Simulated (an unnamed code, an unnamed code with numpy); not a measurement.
# Al2O3: Seebeck coefficient, 600 K against p-type doping, fitted and tested on a withheld row

System: Al2O3, 2 Al and 3 O in the cell, space group P-6m2. Cell as run: a = 2.862, b = 2.862, c = 8.432 Å, angles 90.0, 90.0, 120.0°, 5 atoms. From the study “Al2O3: band edges, effective masses and transport”.

Method: DFT PBEsol, scalar-relativistic, plane waves, PAW; PAW set soft_1 (unnamed code). Settings shared by all rows: cutoff 600 eV. Semilocal functionals usually give gaps that are too small, and light masses that are too light along with them.

Boltzmann transport in rigid bands with a constant relaxation time, without phonon drag. Mean of the diagonal.

The table, with one value held back:

| p-type doping (cm⁻³) | Seebeck coefficient, 600 K (μV/K) |
| --- | --- |
| 1.000e17 | 1048.7 |
| 1.000e18 | ? |
| 3.000e18 | 755.6 |
| 1.000e19 | 651.8 |
| 3.000e19 | 557.2 |
| 1.000e20 | 453.4 |
| 3.000e20 | 358.6 |
| 1.000e21 | 254.4 |

Fit the rows given and predict the Seebeck coefficient, 600 K at p-type doping = 1.000e18 cm⁻³.

**Law.** For a non-degenerate semiconductor the Seebeck coefficient moves by (k/e) ln 10 = 198 μV/K for each decade of carriers, a straight line in log10 n. Only rows with |S| over 200 μV/K (a picked bound, near the onset of degeneracy) and past any maximum of |S| are used. In symbols, S = c0 + c1 log10 n, with Seebeck coefficient, 600 K in μV/K.

**Fit.** Least squares on 7 rows: the means are 19.3473 for log10 n and 582.814 for the value; the sums about the means are Sxx = 10.8383 and Sxy = -2151.76. So c1 = Sxy/Sxx = -198.533 and c0 = 582.814 − c1 × 19.3473 = 4423.88.

| p-type doping (cm⁻³) | log10 n | computed | fit | computed − fit |
| --- | --- | --- | --- | --- |
| 1.000e17 | 17 | 1048.7 | 1048.82 | -0.12 |
| 3.000e18 | 18.477 | 755.6 | 755.59 | 0.01 |
| 1.000e19 | 19 | 651.8 | 651.75 | 0.05 |
| 3.000e19 | 19.477 | 557.2 | 557.05 | 0.15 |
| 1.000e20 | 20 | 453.4 | 453.22 | 0.18 |
| 3.000e20 | 20.477 | 358.6 | 358.52 | 0.08 |
| 1.000e21 | 21 | 254.4 | 254.69 | -0.29 |

The slope is -199 μV/K a decade, 100 % of the non-degenerate 198.

**Prediction.** At p-type doping = 1.000e18 cm⁻³, log10 n = 18, so the law predicts 850.29 μV/K. The computed value is 850.3 μV/K, within one unit of its last digit of the prediction. The row lies between fitted rows, so this is an interpolation. The miss is of the size of the rounding of the printed values.

Wall times in the study that this comes from, which may hold more runs than are used here (unnamed code, PBEsol, Al2O3, 5 atoms, cutoff 600 eV), all on 4 threads of Arm Neoverse V1, shared host:

| run | k-mesh | dense mesh | runs | wall time |
| --- | --- | --- | --- | --- |
| SCF | 9×9×2 | – | 1 | 2 s |
| cell relaxation | 9×9×2 | – | 1 | 29 s |
| cell relaxation | 9×9×4 | – | 2 | 4.3 to 19 s each |
| SCF, dense-mesh levels and bands, from a saved state | 9×9×4 | 24×24×6 | 1 | 13 s |
| SCF and states at listed k-points, from a saved state | 9×9×4 | – | 3 | 3.6 to 8.5 s each |

Each time is that of one step. Some steps read the files of earlier runs, which need not all be listed here.

[Hosts, paths, dates, database ids (printed as entryN), source tags and the programs' standing remarks are cut or masked in the printed files.]
